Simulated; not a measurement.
## Charge state +1 of B_i (void) in SiC (F-43m)

Wanted: the geometry of B_i (void) at charge +1 in SiC (F-43m), and the states that it brings. We take a cell of 54 host atoms with 1 B put in.

Program: an electronic-structure code. Level of theory: plane-wave PAW DFT, r2SCAN; relaxation and single points of a defect supercell at fixed charge in a uniform background. Results are calculated unless marked as measured.

## (1) The starting structure

The cell holds 55 atoms: 27 Si, 27 C and 1 B. Cell: a = 9.242 Å, b = 9.242 Å, c = 9.242 Å, α = 60.0°, β = 60.0°, γ = 60.0°. It derives from SiC (space group F-43m). Nearest the centre at fractional (0.250, 0.250, 0.917): B55 at 0.00 Å, Si25 at 1.89 Å, Si7 at 1.89 Å, Si19 at 1.89 Å, Si29 at 1.89 Å, C20 at 2.18 Å, C8 at 2.18 Å, C2 at 2.18 Å. The cell carries charge +1.

The host's dielectric constants go in as inputs: 7.06 for the electrons alone, 10.43 with the ions, computed on the host (DFPT, PBEsol, on the r2SCAN cell), and a cell off the functional's own equilibrium shifts the ionic part.

The cell's shortest repeat is 9.2 Å.

## (2) Geometry, r2SCAN

Random displacements of about 0.05 Å break the site symmetry at the start, so that the relaxation can reach a distorted minimum if there is one. Forces are taken on a 2×2×2 shifted mesh. The cell holds 1 electron fewer than the neutral one, with a uniform background that keeps it neutral on the whole.

qp1.relax/input.yaml reads:

```yaml
crystal:
  lattice:
    - [0.0, 6.53488873, 6.53488873]
    - [6.53488873, 0.0, 6.53488873]
    - [6.53488873, 6.53488873, 0.0]
  atoms:
    - { symbol: Si, position: [0.0, 0.0, 0.0] }
    - { symbol: C, position: [0.08333333, 0.08333333, 0.08333333] }
    - { symbol: Si, position: [0.0, 0.0, 0.33333333] }
    - { symbol: C, position: [0.08333333, 0.08333333, 0.41666667] }
    - { symbol: Si, position: [0.0, 0.0, 0.66666667] }
    - { symbol: C, position: [0.08333333, 0.08333333, 0.75] }
    - { symbol: Si, position: [0.0, 0.33333333, 0.0] }
    - { symbol: C, position: [0.08333333, 0.41666667, 0.08333333] }
    - { symbol: Si, position: [0.0, 0.33333333, 0.33333333] }
    - { symbol: C, position: [0.08333333, 0.41666667, 0.41666667] }
    - { symbol: Si, position: [0.0, 0.33333333, 0.66666667] }
    - { symbol: C, position: [0.08333333, 0.41666667, 0.75] }
    - { symbol: Si, position: [0.0, 0.66666667, 0.0] }
    - { symbol: C, position: [0.08333333, 0.75, 0.08333333] }
    - { symbol: Si, position: [0.0, 0.66666667, 0.33333333] }
    - { symbol: C, position: [0.08333333, 0.75, 0.41666667] }
    - { symbol: Si, position: [0.0, 0.66666667, 0.66666667] }
    - { symbol: C, position: [0.08333333, 0.75, 0.75] }
    - { symbol: Si, position: [0.33333333, 0.0, 0.0] }
    - { symbol: C, position: [0.41666667, 0.08333333, 0.08333333] }
    - { symbol: Si, position: [0.33333333, 0.0, 0.33333333] }
    - { symbol: C, position: [0.41666667, 0.08333333, 0.41666667] }
    - { symbol: Si, position: [0.33333333, 0.0, 0.66666667] }
    - { symbol: C, position: [0.41666667, 0.08333333, 0.75] }
    - { symbol: Si, position: [0.33333333, 0.33333333, 0.0] }
    - { symbol: C, position: [0.41666667, 0.41666667, 0.08333333] }
    - { symbol: Si, position: [0.33333333, 0.33333333, 0.33333333] }
    - { symbol: C, position: [0.41666667, 0.41666667, 0.41666667] }
    - { symbol: Si, position: [0.33333333, 0.33333333, 0.66666667] }
    - { symbol: C, position: [0.41666667, 0.41666667, 0.75] }
    - { symbol: Si, position: [0.33333333, 0.66666667, 0.0] }
    - { symbol: C, position: [0.41666667, 0.75, 0.08333333] }
    - { symbol: Si, position: [0.33333333, 0.66666667, 0.33333333] }
    - { symbol: C, position: [0.41666667, 0.75, 0.41666667] }
    - { symbol: Si, position: [0.33333333, 0.66666667, 0.66666667] }
    - { symbol: C, position: [0.41666667, 0.75, 0.75] }
    - { symbol: Si, position: [0.66666667, 0.0, 0.0] }
    - { symbol: C, position: [0.75, 0.08333333, 0.08333333] }
    - { symbol: Si, position: [0.66666667, 0.0, 0.33333333] }
    - { symbol: C, position: [0.75, 0.08333333, 0.41666667] }
    - { symbol: Si, position: [0.66666667, 0.0, 0.66666667] }
    - { symbol: C, position: [0.75, 0.08333333, 0.75] }
    - { symbol: Si, position: [0.66666667, 0.33333333, 0.0] }
    - { symbol: C, position: [0.75, 0.41666667, 0.08333333] }
    - { symbol: Si, position: [0.66666667, 0.33333333, 0.33333333] }
    - { symbol: C, position: [0.75, 0.41666667, 0.41666667] }
    - { symbol: Si, position: [0.66666667, 0.33333333, 0.66666667] }
    - { symbol: C, position: [0.75, 0.41666667, 0.75] }
    - { symbol: Si, position: [0.66666667, 0.66666667, 0.0] }
    - { symbol: C, position: [0.75, 0.75, 0.08333333] }
    - { symbol: Si, position: [0.66666667, 0.66666667, 0.33333333] }
    - { symbol: C, position: [0.75, 0.75, 0.41666667] }
    - { symbol: Si, position: [0.66666667, 0.66666667, 0.66666667] }
    - { symbol: C, position: [0.75, 0.75, 0.75] }
    - { symbol: B, position: [0.25, 0.25, 0.916667] }
  host:
    repeats: [3, 3, 3]
    atoms:
      - { symbol: Si, position: [0.0, 0.0, 0.0] }
      - { symbol: C, position: [0.25, 0.25, 0.25] }
total_charge: 1
basis:
  ecutwfc: 500
  xc_grid: 2
hamiltonian:
  xc: r2scan
  pseudopotentials: { kind: paw, paw: { folder: soft_1 } }
kpoints:
  mp_grid: { grid: [2, 2, 2], shift: [0.5, 0.5, 0.5] }
scf:
  occupations: { method: fixed }
  max_iter: 60
output:
  forces: true
  charged_corrections:
    epsilon: 7.06
    static_epsilon: 10.43
    defect_position: [0.25, 0.25, 0.916667]
relax:
  f_tol: 0.02
  max_steps: 80
  random_displacement: { amplitude: 0.05, seed: 3424 }
checkpoint:
  write: "../qp1.relax.run"
  compress: false
  write_wavefunctions: true
  write_every: 100000
```

Launch:

```
dft run input.yaml --threads 4 --pin off --max-ram 7536MiB --backend cpu --events-out ev --progress --plain --runs-dir out
```

Numbers of over 12 decimals in the logs are rounded to 6 here.

What it wrote:

```text
[... repeated set-up lines and file paths are left out, and long positions are rounded to six places ...]
Engine: dft, aarch64-unknown-linux-gnu
Pseudopotentials: kind: paw
Pseudopotential: Si, paw, valence charge 4, recommended cutoff 500 eV (meta_gga), soft_1/Si.paw
Pseudopotential: C, paw, valence charge 4, recommended cutoff 500 eV (meta_gga), soft_1/C.paw
Pseudopotential: B, paw, valence charge 3, recommended cutoff 500 eV (meta_gga), soft_1/B.paw
Functional definition: r2SCAN
  parameter k0 = 0.174
  parameter k1 = 0.065
  parameter a1 = 4.9479
  exchange = r2scan_x(k0 = k0, k1 = k1, a1 = a1)
  correlation = r2scan_c
Crystal: 55 atoms, lattice volume = 558.142 Å³
Basis set: ecut = 500 eV, 14163 PW (Γ), exchange–correlation on 144×144×144 points (8 copies of the dense FFT grid, shifted against one another)
Bands: 164, of which v1, the nominal top of the filled ones, is band 109 counted from 1 (108 counted from 0)
Symmetry: 1 space group operations
k-points: 4 of 8 (time reversal used)
Non-local potential: Si, projectors of the file, l = 0: 2, l = 1: 2, l = 2: 1
Non-local potential: C, projectors of the file, l = 0: 2, l = 1: 2, l = 2: 1
Non-local potential: B, projectors of the file, l = 0: 2, l = 1: 2, l = 2: 1
PAW form: soft (Blöchl's): semilocal exchange-correlation on the pseudo side does not see the compensation charge
PAW frozen core: Si, regenerated for the run's functional (the file was generated under x = pbe(κ = 0.804, μ = 0.219515), c = pbe(β = 0.066725))
PAW frozen core: C, regenerated for the run's functional (the file was generated under x = pbe(κ = 0.804, μ = 0.219515), c = pbe(β = 0.066725))
PAW frozen core: B, regenerated for the run's functional (the file was generated under x = pbe(κ = 0.804, μ = 0.219515), c = pbe(β = 0.066725))
PAW one-centre angular grid: Si, 302 points (default); XC on 160 Gauss nodes
PAW one-centre angular grid: C, 302 points (default); XC on 219 of its mesh's 2255 points in the sphere
PAW one-centre angular grid: B, 302 points (default); XC on 223 of its mesh's 2233 points in the sphere
Initial density: superposition of atomic densities (chi_scale 0.1, normalization cell, long waves kept (reshape's long-wave potential 0.03 eV rms))
Initial wavefunctions: pseudopotential atomic-orbital guess
Functional: x = r2scan, c = r2scan; τ floored in thin density (d = 2e-4 eV/Å³)
SCF iter   1: F=—  HF=-24252.668654 eV  |F-HF|=—  |Δ(HF+E_count)|=         —  Δρ=1.33e-1  dr2=1.22e2  dr2_τ=1.37e1  ethr=3.10e-3  ⟨swp⟩=4.5  Hψ=2292  notcnv=0  defer=210
preconditioner: auto → Resta (q_TF=auto, 2.333 Å⁻¹)  ε∞=4.0  [insulator: Δε(μ)=1.657 eV  Ē_g=13.504 eV  n_scr=112 (ndim 8)  ℏωp=23.2 eV  f_vac=0.000  ε∞_Penn≈4.0]
SCF iter   2: F=—  HF=-24222.224641 eV  |F-HF|=—  |Δ(HF+E_count)|=    3.04e1  Δρ=4.95e-2  dr2=1.32e1  dr2_τ=1.35e0  ethr=3.10e-3  ⟨swp⟩=3.0  Hψ=1403  notcnv=0  defer=207
SCF iter   3: F=—  HF=-24222.780588 eV  |F-HF|=—  |Δ(HF+E_count)|=   5.56e-1  Δρ=1.85e-2  dr2=1.29e0  dr2_τ=4.72e-2  ethr=3.10e-3  ⟨swp⟩=3.0  Hψ=889  notcnv=0  defer=209
SCF iter   4: F=—  HF=-24223.029359 eV  |F-HF|=—  |Δ(HF+E_count)|=   2.49e-1  Δρ=2.55e-3  dr2=6.81e-2  dr2_τ=5.39e-3  ethr=5.91e-4  ⟨swp⟩=4.0  Hψ=908  notcnv=0  defer=212
SCF iter   5: F=—  HF=-24223.021051 eV  |F-HF|=—  |Δ(HF+E_count)|=   8.31e-3  Δρ=7.81e-4  dr2=2.29e-3  dr2_τ=1.51e-4  ethr=3.12e-5  ⟨swp⟩=3.5  Hψ=1009  notcnv=0  defer=212
SCF iter   6: F=—  HF=-24223.021771 eV  |F-HF|=—  |Δ(HF+E_count)|=   7.20e-4  Δρ=1.86e-4  dr2=2.47e-4  dr2_τ=1.62e-5  ethr=1.05e-6  ⟨swp⟩=2.0  Hψ=902  notcnv=0  defer=212
SCF iter   7: F=—  HF=-24223.021794 eV  |F-HF|=—  |Δ(HF+E_count)|=   2.29e-5  Δρ=6.58e-5  dr2=3.61e-5  dr2_τ=2.76e-6  ethr=1.13e-7  ⟨swp⟩=2.0  Hψ=877  notcnv=0  defer=212
SCF iter   8: F=-24223.021791 eV  HF=-24223.021791 eV  |F-HF|=3.60e-7  |Δ(HF+E_count)|=   2.92e-6  Δρ=1.86e-5  dr2=1.80e-6  dr2_τ=1.10e-7  ethr=4.59e-9  ⟨swp⟩=5.0  Hψ=2007  notcnv=0
SCF 1 converged in 8 iterations: F = -24223.021791 eV  dr2 = 1.80e-6
  greatest PAW one-centre occupation: 0.696 electrons in one spin orbital (limit 2), on the B atom at site 54 (counted from 0), in its partial waves of l = 0
relax step   1: F+E_penalty+E_count = -24223.02179052 eV  Δ(F+E_penalty+E_count) = +0.000e0 eV  max|allowed force component| = 3.808e0 eV/Å  Δτ_max = 0.0000 Å  (8 SCF iters, dr2 threshold 1.00e-5 eV, accepted)
[... the SCF cycles and remarks between the steps are left out from here to the last step ...]
relax step   2: F+E_penalty+E_count = -24224.93957280 eV  Δ(F+E_penalty+E_count) = -1.918e0 eV  max|allowed force component| = 1.919e0 eV/Å  Δτ_max = 0.0888 Å  (6 SCF iters, dr2 threshold 1.00e-4 eV, accepted)
relax step   3: F+E_penalty+E_count = -24225.89254716 eV  Δ(F+E_penalty+E_count) = -9.530e-1 eV  max|allowed force component| = 1.320e0 eV/Å  Δτ_max = 0.2000 Å  (6 SCF iters, dr2 threshold 1.00e-4 eV, accepted)
relax step   4: F+E_penalty+E_count = -24226.23833114 eV  Δ(F+E_penalty+E_count) = -3.458e-1 eV  max|allowed force component| = 1.469e0 eV/Å  Δτ_max = 0.1950 Å  (6 SCF iters, dr2 threshold 1.00e-4 eV, accepted)
relax step   5: F+E_penalty+E_count = -24226.75496875 eV  Δ(F+E_penalty+E_count) = -5.166e-1 eV  max|allowed force component| = 9.894e-1 eV/Å  Δτ_max = 0.2000 Å  (5 SCF iters, dr2 threshold 1.00e-4 eV, accepted)
relax step   6: F+E_penalty+E_count = -24227.10470182 eV  Δ(F+E_penalty+E_count) = -3.497e-1 eV  max|allowed force component| = 6.956e-1 eV/Å  Δτ_max = 0.2000 Å  (5 SCF iters, dr2 threshold 1.00e-4 eV, accepted)
relax step   7: F+E_penalty+E_count = -24227.33198790 eV  Δ(F+E_penalty+E_count) = -2.273e-1 eV  max|allowed force component| = 5.554e-1 eV/Å  Δτ_max = 0.2000 Å  (5 SCF iters, dr2 threshold 1.00e-4 eV, accepted)
relax step   8: F+E_penalty+E_count = -24227.39502314 eV  Δ(F+E_penalty+E_count) = -6.304e-2 eV  max|allowed force component| = 1.543e-1 eV/Å  Δτ_max = 0.0923 Å  (5 SCF iters, dr2 threshold 1.00e-4 eV, accepted)
relax step   9: F+E_penalty+E_count = -24227.40114339 eV  Δ(F+E_penalty+E_count) = -6.120e-3 eV  max|allowed force component| = 4.894e-2 eV/Å  Δτ_max = 0.0331 Å  (5 SCF iters, dr2 threshold 1.84e-6 eV, accepted)
SCF iter   1: F=—  HF=-24227.402439 eV  |F-HF|=—  |Δ(HF+E_count)|=         —  Δρ=3.30e-4  dr2=8.62e-4  dr2_τ=4.01e-4  ethr=2.60e-6  ⟨swp⟩=5.0  Hψ=1313  notcnv=0  defer=212
SCF iter   2: F=—  HF=-24227.402330 eV  |F-HF|=—  |Δ(HF+E_count)|=   1.09e-4  Δρ=1.69e-4  dr2=1.64e-4  dr2_τ=2.29e-6  ethr=3.95e-7  ⟨swp⟩=2.0  Hψ=898  notcnv=0  defer=212
SCF iter   3: F=—  HF=-24227.402302 eV  |F-HF|=—  |Δ(HF+E_count)|=   2.85e-5  Δρ=4.24e-5  dr2=1.16e-5  dr2_τ=9.19e-7  ethr=7.51e-8  ⟨swp⟩=2.0  Hψ=866  notcnv=0  defer=202
SCF iter   4: F=—  HF=-24227.402082 eV  |F-HF|=—  |Δ(HF+E_count)|=   2.20e-4  Δρ=1.19e-5  dr2=6.24e-7  dr2_τ=2.65e-8  ethr=5.34e-9  ⟨swp⟩=2.0  Hψ=869  notcnv=0  defer=199
SCF iter   5: F=-24227.402082 eV  HF=-24227.402082 eV  |F-HF|=2.76e-8  |Δ(HF+E_count)|=   2.44e-7  Δρ=2.52e-6  dr2=5.83e-8  dr2_τ=5.34e-9  ethr=4.59e-11  ⟨swp⟩=5.0  Hψ=2293  notcnv=0
SCF 10 converged in 5 iterations: F = -24227.402082 eV  dr2 = 5.83e-8
relax step  10: F+E_penalty+E_count = -24227.40208236 eV  Δ(F+E_penalty+E_count) = -9.390e-4 eV  max|allowed force component| = 1.669e-2 eV/Å  Δτ_max = 0.0043 Å  (5 SCF iters, accepted)
NSCF: frozen V_eff on 4 k-points
the band table was solved once a step of the walk had ended and its energy, with any forces and stress, was formed, with the checks that follow a solve (3821 applications of the Hamiltonian). They found nothing against the state; [...]
iter 1 solved again at ethr=2.68e-11 eV; its pass at ethr=3.10e-3 eV (dr2=5.83e-8 eV) is discarded
SCF iter   1: F=—  HF=-24227.402082 eV  |F-HF|=—  |Δ(HF+E_count)|=         —  Δρ=2.52e-6  dr2=5.82e-8  dr2_τ=5.33e-9  ethr=2.68e-11  ⟨swp⟩=1.0  Hψ=1828  notcnv=0
SCF iter   2: F=-24227.402082 eV  HF=-24227.402082 eV  |F-HF|=3.32e-9  |Δ(HF+E_count)|=   3.00e-9  Δρ=1.21e-6  dr2=8.36e-9  dr2_τ=5.04e-10  ethr=2.67e-11  ⟨swp⟩=4.0  Hψ=1754  notcnv=0
SCF 11 converged in 2 iterations: F = -24227.402082 eV  dr2 = 8.36e-9
NSCF: frozen V_eff on 4 k-points
the band table was solved once a step of the walk had ended and its energy, with any forces and stress, was formed, with the checks that follow a solve (2497 applications of the Hamiltonian). They found nothing against the state; [...]
SCF converged after 2 iterations
Free energy (F): -24227.402082 eV
Harris-Foulkes:  -24227.402082 eV  (|F-HF|=3.32e-9)
Internal energy: -24227.402082 eV  (E = F + TS)
E sigma→0 (E₀):  -24227.402082 eV
Fermi energy:    10.978169 eV
--- Per-component energies (eV) ---
  E_band       = 713.989448
  E_kinetic    = 3655.776997
  E_local      = -2587.508540  (includes V_loc(G=0)·N_el)
  E_nonlocal   = 1190.942504
  E_hartree    = 886.189302
  E_xc         = -2762.765260
  E_vxc        = -3212.045040  (∫ρ·V_xc dr)
  E_paw        = -16816.757353  (= ΣΔE_a)
  E_vpaw       = -255.273172  (= ΣTr[D̂ρ^β])
  E_aug_tail   = 0.000395  (compensation charges beyond the density's cutoff)
  E_vtau       = 149.717917  (kinetic-family band-sum trace: ∫τ·v_τ [+ j·A + Jᵃ·Aᵃ] dr)
  E_ewald      = -7790.529097
  E_core_change = -2.751031  (= ΣΔE_core)
  E_smearing   = -0.000000  (= −TS)
  E_closure    = 0.000000  (closes the sum)
  E_deformation_potential = 18.321688  (in the stress; not in F)
  Σ components = -24227.402082   (vs F -24227.402082, Δ=0.00e0)
--- Forces (eV/Å), atoms counted from 1 ---
  atom   1  Si     0.00488910     0.00460539     0.01579603
  atom   2  C     -0.00105233     0.00004172    -0.01115134
  [... 4 atoms left out ...]
  atom   7  Si    -0.00790319    -0.00238311    -0.00152896
  atom   8  C      0.00651893     0.00150127     0.00136751
  [... 10 atoms left out ...]
  atom  19  Si    -0.00101985    -0.00718330    -0.00072300
  atom  20  C      0.00210739     0.00852633     0.00099769
  [... 3 atoms left out ...]
  atom  24  C     -0.01078073    -0.00012522    -0.00031000
  atom  25  Si    -0.00470579    -0.00433649    -0.00531235
  [... 3 atoms left out ...]
  atom  29  Si    -0.00118782    -0.00181179    -0.00775426
  atom  30  C      0.00182333     0.00095234     0.00781168
  [... 24 atoms left out ...]
  atom  55  B     -0.00573072    -0.00742695    -0.00657520
  max |Σ_I F_I| component: 5.96e-3 eV/Å
--- Charged-cell corrections in eV (Makov–Payne, q = +1.000 e, ε = 10.430) ---
  F (periodic)     = -24227.402082  (uncorrected; the corrections below are reported, never added to it)
  E_corr1          = +0.242156  (monopole, q²α_M/2εL)
  F Makov-Payne    = -24227.159926  (F + E_corr1; no measured alignment; for a localised charge, not one spread in a band: unchecked)
  no potential alignment in this run, which stands beside a crystal: run the host's input off dft write-host-input, and read the two finished runs by dft place-levels (neither reads a slab, a wire or a sheet, whose cell leaves a vacuum)
--- Band table (eV) ---
  k-point 0: bands = ["-7.0019", "-5.8860", "-5.1760", "-4.9596", [... 156 left out ...] "18.3461", "18.3461", "18.4172", "18.5795"]
  k-point 1: bands = ["-6.8376", "-6.0261", "-5.5700", "-5.2478", [... 156 left out ...] "18.0493", "18.1113", "18.1315", "18.3906"]
  [... further k-points left out ...]
--- Relaxed structure (10 steps of the walk, 10 accepted, 0 SCFs on fresh bases) ---
  F+E_penalty+E_count = -24227.40208236 eV   max|allowed force component| = 1.669e-2 eV/Å
  atoms:
    - { symbol: Si, position: [-0.001432, -0.003590, -0.000996] }
    - { symbol: C, position: [0.088664, 0.086495, 0.070803] }
    [... 4 atoms left out ...]
    - { symbol: Si, position: [-0.008593, 0.345428, 0.013766] }
    - { symbol: C, position: [0.082860, 0.420510, 0.088835] }
    [... 10 atoms left out ...]
    - { symbol: Si, position: [0.347611, -0.010774, 0.013755] }
    - { symbol: C, position: [0.422680, 0.080694, 0.088820] }
    [... 3 atoms left out ...]
    - { symbol: C, position: [0.404666, 0.086488, 0.754810] }
    - { symbol: Si, position: [0.332514, 0.330348, -0.001341] }
    [... 3 atoms left out ...]
    - { symbol: Si, position: [0.347620, 0.345426, 0.657548] }
    - { symbol: C, position: [0.422685, 0.420502, 0.749010] }
    [... 24 atoms left out ...]
    - { symbol: B, position: [0.204228, 0.202038, 0.870368] }
```

Wall time 3.7 min (4 threads of Arm Neoverse V1, shared host); peak memory 2.8 GiB.

The steps of the relaxation:

| step | energy less that of the first step (eV) | largest force component (eV/Å) |
| --- | --- | --- |
| 1 | 0.0000 | 3.8084 |
| 2 | -1.9178 | 1.9188 |
| 3 | -2.8708 | 1.3198 |
| 4 | -3.2165 | 1.4689 |
| 5 | -3.7332 | 0.9894 |
| 6 | -4.0829 | 0.6956 |
| 7 | -4.3102 | 0.5554 |
| 8 | -4.3732 | 0.1543 |
| 9 | -4.3794 | 0.0489 |
| 10 | -4.3803 | 0.0167 |

The atoms that moved most (Å, from the sites as typed, ahead of the random displacement, the mean shift of all atoms taken out):

| atom | dx | dy | dz | length |
| --- | --- | --- | --- | --- |
| B55 | -0.610 | -0.610 | -0.610 | 1.056 |
| Si7 | 0.175 | 0.026 | 0.026 | 0.179 |
| Si19 | 0.026 | 0.175 | 0.026 | 0.179 |
| Si29 | 0.026 | 0.026 | 0.175 | 0.179 |
| C12 | -0.055 | 0.058 | -0.055 | 0.097 |
| C2 | -0.055 | -0.055 | 0.058 | 0.097 |
| C24 | 0.058 | -0.055 | -0.055 | 0.097 |
| C8 | 0.067 | 0.025 | 0.025 | 0.076 |

The largest force component ends at 0.0167 eV/Å, within the tolerance of 0.02 eV/Å. The energy fell by 4.38 eV, counted from the randomly displaced start.

Neighbours of B55 at the end:

| atom | distance (Å) |
| --- | --- |
| C12 | 1.702 |
| C2 | 1.702 |
| C24 | 1.702 |
| Si19 | 1.981 |
| Si29 | 1.981 |
| Si7 | 1.981 |
| C6 | 2.749 |
| Si23 | 2.780 |
| Si1 | 2.780 |
| Si11 | 2.780 |

Among the atoms that came to bonding distance: C2–B55 1.70 Å (from 2.18); C12–B55 1.70 Å (from 2.18); C24–B55 1.70 Å (from 2.18).

[end of part 1 of 2]

[Logs are printed without paths, hosts, clocks, repeated set-up lines and the standing remarks that a program may print on its own settings, such as how far it seeks lower states.]

[Hosts, paths, dates, database ids (printed as entryN), source tags and the programs' standing remarks are cut or masked in the printed files.]

[A defect's name tells the site on which it was built; relaxed atoms can leave that site.]

[For some hosts the program warned that the k-mesh of the response run may be too coarse for force constants and the static dielectric constant; such warnings are not shown here.]
